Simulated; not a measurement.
Records of electronic-structure calculations.

## YN (Fm-3m): relaxation for a chemical potential

Symmetry: Fm-3m, No. 225, cubic system. The conventional cell has a = 4.896 Å, b = 4.896 Å, c = 4.896 Å, α = 90.00°, β = 90.00°, γ = 90.00°. Nearest to Y lie 6 N at 2.45 Å. N has 6 Y at 2.45 Å nearest. Farther neighbours and most contacts between anions are not listed.

| Property | Result |
| --- | --- |
| method | plane-wave PAW DFT, r2SCAN; relaxation of a reference phase for chemical potentials; PAW set soft_1 |
| program | unnamed code |
| settings | cutoff 500 eV, 14×14×14 k-mesh, smearing width 0.05 eV, PAW set soft 1 |
| cost | 1 run, 5.9 s in all on 4 threads of Arm Neoverse V1, shared host (the runs of this entry) |
| formation energy from Y (hcp) and N (N2 molecule) | -1.978 eV/atom |
| volume per atom, start and end | 14.68 and 14.67 Å³ |
| cell vectors at the end, lengths | 3.462, 3.462, 3.462 Å |

The energy per atom is on the program's own zero and has a meaning only in differences between runs alike.

[Hosts, paths, dates, database ids (printed as entryN), source tags and the programs' standing remarks are cut or masked in the printed files.]
